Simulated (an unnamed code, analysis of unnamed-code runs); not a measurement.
# A defect in a sheet: Si_P in monolayer P

We look for the structure, spin, formation energy and gap states of neutral Si_P in monolayer P. Model: a cell of 48 host atoms with 1 P taken out and 1 Si put in.

Calculated with the unnamed code; plane-wave PAW DFT, LDA; supercells relaxed in a periodic cell with vacuum, the primitive cell and the final single points with the Coulomb interaction cut along the normal.

### Step 1. The structure

The cell holds 48 atoms: 47 P and 1 Si. Cell: a = 13.094 Å, b = 13.061 Å, c = 31.000 Å, α = 90.0°, β = 90.0°, γ = 90.0°. It derives from P (P monolayer (from Cmce)), repeated 4×3×1. Vacuum lies along c. Nearest the centre at fractional (0.500, 0.387, 0.466): Si30 at 0.00 Å, P20 at 2.20 Å, P32 at 2.20 Å, P29 at 2.23 Å, P18 at 3.27 Å, P42 at 3.27 Å, P28 at 3.31 Å, P16 at 3.31 Å.

Structure file:

```xyz
48
Lattice="13.0938 0.0000 0.0000 0.0000 13.0613 0.0000 0.0000 0.0000 31.0000" Properties=species:S:1:pos:R:3
P     0.0000    0.0003   16.5565
P     0.0000    0.7022   14.4435
P     1.6367    2.8791   16.5565
P     1.6367    2.1772   14.4435
P     0.0000    4.3541   16.5565
P     0.0000    5.0559   14.4435
P     1.6367    7.2328   16.5565
P     1.6367    6.5310   14.4435
P     0.0000    8.7079   16.5565
P     0.0000    9.4097   14.4435
P     1.6367   11.5866   16.5565
P     1.6367   10.8847   14.4435
P     3.2734    0.0003   16.5565
P     3.2734    0.7022   14.4435
P     4.9102    2.8791   16.5565
P     4.9102    2.1772   14.4435
P     3.2734    4.3541   16.5565
P     3.2734    5.0559   14.4435
P     4.9102    7.2328   16.5565
P     4.9102    6.5310   14.4435
P     3.2734    8.7079   16.5565
P     3.2734    9.4097   14.4435
P     4.9102   11.5866   16.5565
P     4.9102   10.8847   14.4435
P     6.5469    0.0003   16.5565
P     6.5469    0.7022   14.4435
P     8.1836    2.8791   16.5565
P     8.1836    2.1772   14.4435
P     6.5469    4.3541   16.5565
Si    6.5469    5.0559   14.4435
P     8.1836    7.2328   16.5565
P     8.1836    6.5310   14.4435
P     6.5469    8.7079   16.5565
P     6.5469    9.4097   14.4435
P     8.1836   11.5866   16.5565
P     8.1836   10.8847   14.4435
P     9.8203    0.0003   16.5565
P     9.8203    0.7022   14.4435
P    11.4570    2.8791   16.5565
P    11.4570    2.1772   14.4435
P     9.8203    4.3541   16.5565
P     9.8203    5.0559   14.4435
P    11.4570    7.2328   16.5565
P    11.4570    6.5310   14.4435
P     9.8203    8.7079   16.5565
P     9.8203    9.4097   14.4435
P    11.4570   11.5866   16.5565
P    11.4570   10.8847   14.4435
```

The cell's shortest repeat is 13.1 Å.

### Step 2. The perfect sheet

One layer is cut from the bulk crystal and relaxed, atoms and in-plane cell, with the Coulomb interaction cut along the normal so that the layer doesn't feel its images.

Input file cell/input.yaml:

```yaml
crystal:
  lattice:
    - [3.3164, 0.0, 0.0]
    - [0.0, 4.3793, 0.0]
    - [0.0, 0.0, 26.130768]
  atoms:
    - { symbol: P, position: [0.0, 0.0, 0.5407712] }
    - { symbol: P, position: [0.0, 0.16136, 0.4592288] }
    - { symbol: P, position: [0.5, 0.66136, 0.5407712] }
    - { symbol: P, position: [0.5, 0.5, 0.4592288] }
  periodic: [true, true, false]
basis:
  ecutwfc: 420
  xc_grid: 2
hamiltonian:
  xc: lda
kpoints:
  mp_grid: { grid: [10, 8, 1] }
scf:
  occupations: { method: fermi_dirac, width: 0.02 }
  max_iter: 60
relax:
  f_tol: 0.005
  max_steps: 60
  cell: {}
output:
  forces: true
checkpoint:
  write: "../cell.run"
  compress: false
  write_wavefunctions: false
  write_every: 100000
```

Run with:

```bash
dft run input.yaml --threads 4 --pin off --max-ram 15073MiB --backend cpu --events-out ev --progress --plain --runs-dir out
```

Numbers of over 12 decimals in the logs are rounded to 6 here.

Output:

```text
[... repeated set-up lines and file paths are left out, and long positions are rounded to six places ...]
Warning: crystal.periodic: the lattice vector that does not repeat stood 0.000° off the slab's normal, 26.131 Å along it as the deck builds it. [...]
crystal.periodic: the lattice vector that does not repeat stood 0.000° off the slab's normal, 26.131 Å along it as the deck builds it. [...]
Engine: dft, aarch64-unknown-linux-gnu
Pseudopotentials: kind: paw
Pseudopotential: P, paw, valence charge 5, recommended cutoff 420 eV (normal), P.paw
Functional definition: SPW92
  exchange = slater_x
  correlation = pw_c
Crystal: 4 atoms, lattice volume = 407.552 Å³
Basis set: ecut = 420 eV, 8013 PW (Γ), exchange–correlation on 48×60×384 points (8 copies of the dense FFT grid, shifted against one another)
Bands: 14, of which v1, the nominal top of the filled ones, is band 10 counted from 1 (9 counted from 0)
Symmetry: 8 space group operations
Space group: Pmna (ITA 53), of the structure as read, at distance tolerance 7.4e-5 Å
k-points: 30 of 80
Non-local potential: P, projectors of the file, l = 0: 2, l = 1: 2, l = 2: 2
PAW form: soft (Blöchl's): semilocal exchange-correlation on the pseudo side does not see the compensation charge
PAW frozen core: P, regenerated for the run's functional, and the local potential with it (the file was generated under x = pbe(κ = 0.804, μ = 0.219515), c = pbe(β = 0.066725))
PAW one-centre angular grid: P, 110 points (default); XC on 64 Gauss nodes
Initial density: superposition of atomic densities (neutral atoms: chi_scale 0, normalization atom), corrected by the library's trained network
Initial wavefunctions: pseudopotential atomic-orbital guess
Functional: x = slater, c = lda
SCF iter   1: F=—  HF=-2903.456372 eV  |F-HF|=—  |Δ(HF+E_count)|=         —  Δρ=2.03e-3  dr2=1.07e-2  ethr=1.77e-3  ⟨swp⟩=13.4  Hψ=4594  notcnv=0
preconditioner: auto → Resta (q_TF=auto, 1.651 Å⁻¹)  ε∞=1.9  [insulator: Δε(μ)=0.594 eV  Ē_g=8.769 eV  σ=0.020 eV  W_gap=1.00  n_scr=28 (ndim 8)  ℏωp=8.2 eV  f_vac=0.761  D(μ)=0.00/eV (n_scr^D=0)  ε∞_Penn≈1.9  vacuum switching on, ρ_ref=5.6e-3 e/Å³]
SCF iter   2: F=—  HF=-2903.455708 eV  |F-HF|=—  |Δ(HF+E_count)|=   6.64e-4  Δρ=9.80e-4  dr2=2.40e-3  ethr=5.37e-5  ⟨swp⟩=3.4  Hψ=1226  notcnv=0
SCF iter   3: F=—  HF=-2903.455872 eV  |F-HF|=—  |Δ(HF+E_count)|=   1.64e-4  Δρ=8.81e-5  dr2=5.15e-5  ethr=1.20e-5  ⟨swp⟩=2.6  Hψ=753  notcnv=0
SCF iter   4: F=—  HF=-2903.455906 eV  |F-HF|=—  |Δ(HF+E_count)|=   3.43e-5  Δρ=1.99e-5  dr2=2.57e-6  ethr=2.58e-7  ⟨swp⟩=3.5  Hψ=1000  notcnv=0
SCF iter   5: F=—  HF=-2903.455908 eV  |F-HF|=—  |Δ(HF+E_count)|=   2.09e-6  Δρ=6.62e-6  dr2=5.66e-7  ethr=1.28e-8  ⟨swp⟩=2.9  Hψ=858  notcnv=0
SCF iter   6: F=-2903.455908 eV  HF=-2903.455908 eV  |F-HF|=2.45e-8  |Δ(HF+E_count)|=   5.04e-8  Δρ=2.50e-6  dr2=6.15e-8  ethr=5.00e-10  ⟨swp⟩=5.2  Hψ=2470  notcnv=0
SCF 1 converged in 6 iterations: F = -2903.455908 eV  dr2 = 6.15e-8
[...]
relax step   1: F+E_penalty+E_count = -2903.45590823 eV  Δ(F+E_penalty+E_count) = +0.000e0 eV  max|allowed force component| = 1.750e-1 eV/Å  Δτ_max = 0.0000 Å  P = -1.358 N/m  Ω = 407.552 Å³  fix = [c, alpha, beta]  reactions: c +0.000 N/m  (6 SCF iters, dr2 threshold 1.00e-7 eV, accepted)
[...]
relax step   2: F+E_penalty+E_count = -2903.46921130 eV  Δ(F+E_penalty+E_count) = -1.330e-2 eV  max|allowed force component| = 1.467e-1 eV/Å  Δτ_max = 0.0073 Å  P = -0.491 N/m  Ω = 401.183 Å³  energy of the carried Pulay correction = +3.750e-4 eV  fix = [c, alpha, beta]  reactions: c +0.000 N/m  (5 SCF iters, dr2 threshold 4.00e-7 eV, accepted)
[...]
relax step   5: F+E_penalty+E_count = -2903.47208232 eV  Δ(F+E_penalty+E_count) = +4.008e-4 eV  max|allowed force component| = 3.710e-3 eV/Å  Δτ_max = 0.0000 Å  P = +0.004 N/m  Ω = 399.927 Å³  fix = [c, alpha, beta]  reactions: c +0.000 N/m  stress off target by 3.16e-2 N/m on what of the cell is left free  SCF on the basis re-selected at this cell (its energy is not comparable with the rows above)  (6 SCF iters)
basis re-selected at this cell: Δ(F+E_penalty+E_count) = +4.008e-4 eV, ΔP = -0.005 N/m vs the last step (what re-selecting the basis moved, of the pressure what is left beyond the Pulay correction that the steps carried, after the strain that the cell walked [...]
SCF converged after 6 iterations
Free energy (F): -2903.472082 eV
Harris-Foulkes:  -2903.472082 eV  (|F-HF|=1.18e-11)
Internal energy: -2903.472082 eV  (E = F + TS)
E sigma→0 (E₀):  -2903.472082 eV
Entropy (-TS):   -0.000000 eV (-0.000 meV/atom)
Fermi energy:    -4.733954 eV
--- Per-component energies (eV) ---
  E_band       = -227.037414
  E_kinetic    = 282.850014
  E_local      = -14560.142688  (includes V_loc(G=0)·N_el)
  E_nonlocal   = 141.375323
  E_hartree    = 7092.422268
  E_xc         = -244.076263
  E_vxc        = -242.695435  (∫ρ·V_xc dr)
  E_paw        = -2160.253984  (= ΣΔE_a)
  E_vpaw       = -33.269268  (= ΣTr[D̂ρ^β])
  E_aug_tail   = 0.000013  (compensation charges beyond the density's cutoff)
  E_ewald      = 6543.883828
  E_core_change = 0.469406  (= ΣΔE_core)
  E_smearing   = -0.000000  (= −TS)
  E_closure    = -0.000000  (closes the sum)
  Σ components = -2903.472082   (vs F -2903.472082, Δ=0.00e0)
--- Forces (eV/Å), atoms counted from 1 ---
  atom   1  P      0.00000000    -0.00370990     0.00132198
  atom   2  P      0.00000000     0.00370990    -0.00132198
  atom   3  P      0.00000000     0.00370990     0.00132198
  atom   4  P      0.00000000    -0.00370990    -0.00132198
  max |Σ_I F_I| component: 1.11e-16 eV/Å
--- 2D stress c σ (N/m, compression-positive) ---
       -0.024366       0.000000       0.000000
        0.000000       0.031561       0.000000
        0.000000       0.000000       0.000000
  P = ½ c Tr σ = 0.0036 N/m
--- Relaxed structure (4 steps of the walk, 4 accepted, 1 SCFs on fresh bases) ---
  F+E_penalty+E_count = -2903.47208232 eV   max|allowed force component| = 3.710e-3 eV/Å   (the final SCF, on the basis selected at the relaxed cell)
  cell:  # Å, volume = 399.9269 Å³
    - [3.273442, 0.0, 0.0]
    - [0.0, 4.353761, 0.0]
    - [0.0, 0.0, 28.061531]
  atoms:
    - { symbol: P, position: [0.0, 7.760143019520036e-5, 0.503245] }
    - { symbol: P, position: [0.0, 0.161282, 0.427950] }
    - { symbol: P, position: [0.5, 0.661282, 0.503245] }
    - { symbol: P, position: [0.5, 0.500078, 0.427950] }
```

Elapsed: 13 s, on 4 threads of Arm Neoverse V1, shared host; peak memory 0.63 GiB.

The in-plane vectors went from 3.316 and 4.379 Å, as in the bulk, to 3.273 and 4.354 Å; the layer is 2.11 Å thick between its outer atoms.

### Step 3. Does the sheet stay flat and symmetric?

The defect-free supercell is relaxed from atoms displaced by 0.08 Å at random. A buckling or a charge-density wave of the sheet itself would otherwise be counted to the defect.

Input file pristine.relax/input.yaml:

```yaml
crystal:
  lattice:
    - [13.0937677806, 0.0, 0.0]
    - [0.0, 13.061282921, 0.0]
    - [0.0, 0.0, 14.0]
  atoms:
    - { symbol: P, position: [0.0, 2.58671e-05, 0.5754610752] }
    - { symbol: P, position: [0.0, 0.0537607995, 0.4245389248] }
    - { symbol: P, position: [0.125, 0.2204274662, 0.5754610752] }
    - { symbol: P, position: [0.125, 0.1666925338, 0.4245389248] }
[... 38 atom lines left out ...]
    - { symbol: P, position: [0.875, 0.5537607995, 0.5754610752] }
    - { symbol: P, position: [0.875, 0.5000258671, 0.4245389248] }
    - { symbol: P, position: [0.75, 0.6666925338, 0.5754610752] }
    - { symbol: P, position: [0.75, 0.7204274662, 0.4245389248] }
    - { symbol: P, position: [0.875, 0.8870941329, 0.5754610752] }
    - { symbol: P, position: [0.875, 0.8333592005, 0.4245389248] }
basis:
  ecutwfc: 420
  xc_grid: 2
hamiltonian:
  xc: lda
kpoints:
  mp_grid: { grid: [2, 2, 1] }
scf:
  occupations: { method: fermi_dirac, width: 0.01 }
  max_iter: 60
output:
  forces: true
relax:
  f_tol: 0.015
  max_steps: 100
  random_displacement: { amplitude: 0.08, seed: 6116 }
```

Output:

```text
[...]
Crystal: 48 atoms, lattice volume = 2394.300 Å³
Basis set: ecut = 420 eV, 46779 PW (Γ), exchange–correlation on 180×180×192 points (8 copies of the dense FFT grid, shifted against one another)
Bands: 168, of which v1, the nominal top of the filled ones, is band 120 counted from 1 (119 counted from 0)
Symmetry: 1 space group operations
k-points: 4
[...]
SCF iter   1: F=—  HF=-34839.870577 eV  |F-HF|=—  |Δ(HF+E_count)|=         —  Δρ=2.95e-3  dr2=1.50e-1  ethr=1.77e-3  ⟨swp⟩=8.8  Hψ=4026  notcnv=0  defer=61
[...]
SCF iter   8: F=-34839.862347 eV  HF=-34839.862350 eV  |F-HF|=2.94e-6  |Δ(HF+E_count)|=   1.47e-6  Δρ=5.16e-6  dr2=3.72e-6  ethr=2.34e-9  ⟨swp⟩=5.2  Hψ=2177  notcnv=0
SCF 1 converged in 8 iterations: F = -34839.862347 eV  dr2 = 3.72e-6
[...]
atom  46  P     -0.00075859     0.00179885     0.00104226
  atom  47  P      0.00067893     0.00369935    -0.00474836
  atom  48  P     -0.00194990     0.00188160     0.00190467
  max |Σ_I F_I| component: 3.77e-5 eV/Å
--- Relaxed structure (4 steps of the walk, 4 accepted, 0 SCFs on fresh bases) ---
  F+E_penalty+E_count = -34841.61562181 eV   max|allowed force component| = 7.064e-3 eV/Å
  atoms:
    - { symbol: P, position: [-0.000279, -0.000165, 0.575454] }
    - { symbol: P, position: [-0.000353, 0.053643, 0.424608] }
    - { symbol: P, position: [0.124714, 0.220437, 0.575330] }
    - { symbol: P, position: [0.124717, 0.166522, 0.424530] }
    - { symbol: P, position: [-0.000292, 0.333425, 0.575346] }
    - { symbol: P, position: [-0.000284, 0.386933, 0.424428] }
    - { symbol: P, position: [0.124793, 0.553553, 0.575075] }
    - { symbol: P, position: [0.124795, 0.499805, 0.424261] }
[...]
- { symbol: P, position: [0.749625, 0.666524, 0.575111] }
    - { symbol: P, position: [0.749695, 0.720403, 0.424350] }
    - { symbol: P, position: [0.874802, 0.886762, 0.575356] }
    - { symbol: P, position: [0.874777, 0.833255, 0.424424] }
[key lines of the parts left out:]
SCF converged after 7 iterations
Free energy (F): -34841.615622 eV
Fermi energy:    -0.154790 eV
```

It took 1.7 min on 4 threads; peak memory 7.6 GiB.

A first try of the k-points missed the dense mesh's energy by 35 meV an atom, so the mesh was refined. At a 2×2×1 Γ-centred mesh the symmetric supercell lies within 2 meV an atom of the primitive cell's dense mesh.

It returns to the energy of the symmetric cell, so the symmetric sheet is kept as the host.

### Step 4. Band edges against the vacuum level

With the interaction cut along the normal, the potential far from the sheet is the zero of energy, so band edges and defect states of different cells share one scale, as long as a cell has no dipole along the normal.

Input file host/input.yaml:

```yaml
crystal:
  lattice:
    - [3.2734419452, 0.0, 0.0]
    - [0.0, 4.3537609737, 0.0]
    - [0.0, 0.0, 31.0]
  atoms:
    - { symbol: P, position: [0.0, 7.76014e-05, 0.5340791952] }
    - { symbol: P, position: [0.0, 0.1612823986, 0.4659208048] }
    - { symbol: P, position: [0.5, 0.6612823986, 0.5340791952] }
    - { symbol: P, position: [0.5, 0.5000776014, 0.4659208048] }
  periodic: [true, true, false]
basis:
  ecutwfc: 420
  xc_grid: 2
hamiltonian:
  xc: lda
kpoints:
  mp_grid: { grid: [8, 6, 1] }
  band_path: { path: [VBM, CBM], npoints: 1 }
scf:
  occupations: { method: fixed }
  max_iter: 60
output:
  forces: true
  eigenvalues: true
  write_potential: true
  volumetric_format: npy
```

Output:

```text
[...]
Crystal: 4 atoms, lattice volume = 441.805 Å³
Basis set: ecut = 420 eV, 8631 PW (Γ), exchange–correlation on 48×60×432 points (8 copies of the dense FFT grid, shifted against one another)
Bands: 14, of which v1, the nominal top of the filled ones, is band 10 counted from 1 (9 counted from 0)
Symmetry: 8 space group operations
[...]
k-points: 20 of 48
[...]
SCF iter   1: F=—  HF=-2903.467776 eV  |F-HF|=—  |Δ(HF+E_count)|=         —  Δρ=1.99e-3  dr2=1.12e-2  ethr=1.77e-3  ⟨swp⟩=7.8  Hψ=2135  notcnv=0  defer=38
[...]
SCF iter   6: F=-2903.467958 eV  HF=-2903.467958 eV  |F-HF|=3.35e-8  |Δ(HF+E_count)|=   5.20e-7  Δρ=3.28e-6  dr2=5.67e-8  ethr=5.00e-10  ⟨swp⟩=21.8  Hψ=4251  notcnv=0
SCF 1 converged in 6 iterations: F = -2903.467958 eV  dr2 = 5.67e-8
[...]
NSCF: frozen V_eff on 16 k-points
[...]
SCF converged after 6 iterations
Free energy (F): -2903.467958 eV
[...]
Internal energy: -2903.467958 eV  (E = F + TS)
E sigma→0 (E₀):  -2903.467958 eV
Fermi energy:    -5.021177 eV
[...]
--- Forces (eV/Å), atoms counted from 1 ---
  atom   1  P      0.00000000     0.00418215    -0.01183368
  atom   2  P     -0.00000000    -0.00418215     0.01183368
  atom   3  P     -0.00000000    -0.00418215    -0.01183368
  atom   4  P      0.00000000     0.00418215     0.01183368
  max |Σ_I F_I| component: 2.78e-17 eV/Å
--- Band table (eV; the first three rows and the last of 20) ---
[...]
[... further k-points left out ...]
```

Run time: 5.8 s. Hardware: 4 threads; peak memory 0.62 GiB; 22 s of CPU time.

The band edges were searched for over the zone, on the density of this mesh. The valence top lies 5.01 eV and the conduction bottom 4.46 eV below the vacuum level: a gap of 0.55 eV.

(Part 1 of 3 ends here.)

[Logs are printed without paths, hosts, clocks, repeated set-up lines and the standing remarks that a program may print on its own settings, such as how far it seeks lower states.]

[Hosts, paths, dates, database ids (printed as entryN), source tags and the programs' standing remarks are cut or masked in the printed files.]

[Maps of the electrostatic potential energy from the unnamed code leave out the sawtooth potential of an applied field or a dipole correction, so their vacuum need not be flat.]
